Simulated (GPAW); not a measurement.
Two runs on PbI2 (P-3m1).

```
Pb I
1.0
     4.55500    0.00000    0.00000
    -2.27750    3.94475    0.00000
     0.00000    0.00000    6.97700
Pb I
1 2
Direct
  0.00000 0.00000 0.00000
  0.33333 0.66667 0.26500
  0.66667 0.33333 0.73500
```

The cell and positions come from the Crystallography Open Database and are kept as given unless a step says otherwise. Spin-orbit coupling is left out unless a run names it.

The first (GPAW, G0W0 on PBE, PAW, 3×3×2 mesh, 149 bands, screening to 65 eV, Godby-Needs plasmon pole) moved the gap on the mesh from 2.20 eV to 2.93 eV.

**Question.** What gap does the second give (GPAW, G0W0 with rALDA vertex on PBE, PAW, 3×3×2 mesh, 69 bands, screening to 39 eV, Godby-Needs plasmon pole)?

2.96 eV, that is +0.03 eV from the first. 

These stock PAW sets were not made for GW; the filled d or f shell of I lies in the frozen core, which bears on start and correction.

In the G0W0 with rALDA vertex run levels were corrected at 2 k points alone, so a gap called «on the mesh» is the least over those, and an edge elsewhere would be missed.

Wall times in the study that this comes from, which may hold more runs than are used here (GPAW, PBE, PbI2, 3 atoms, k-mesh 3×3×2, cutoff 450 eV), all on 4 MPI ranks of Arm Neoverse V1, shared host:

| run | bands | screening cutoff | frequencies | wall time |
| --- | --- | --- | --- | --- |
| states at fixed density | 159 | – | – | 35 s |
| GW | 149 | 65 eV | plasmon pole | 2.2 min |
| GW | 69 | 39 eV | plasmon pole | 36 s |

Each time is that of one step. Some steps read the files of earlier runs, which need not all be listed here.

[Paths, hosts, dates, memory and timing lines, banners, echoed tables and standing remarks are left out of the program output.]

[Logs are printed without paths, hosts, clocks, repeated set-up lines and the standing remarks that a program may print on its own settings, such as how far it seeks lower states.]

[Runs of the session that timed out or met a known fault of the program may be left out.]

[Hosts, paths, dates, database ids (printed as entryN), source tags and the programs' standing remarks are cut or masked in the printed files.]
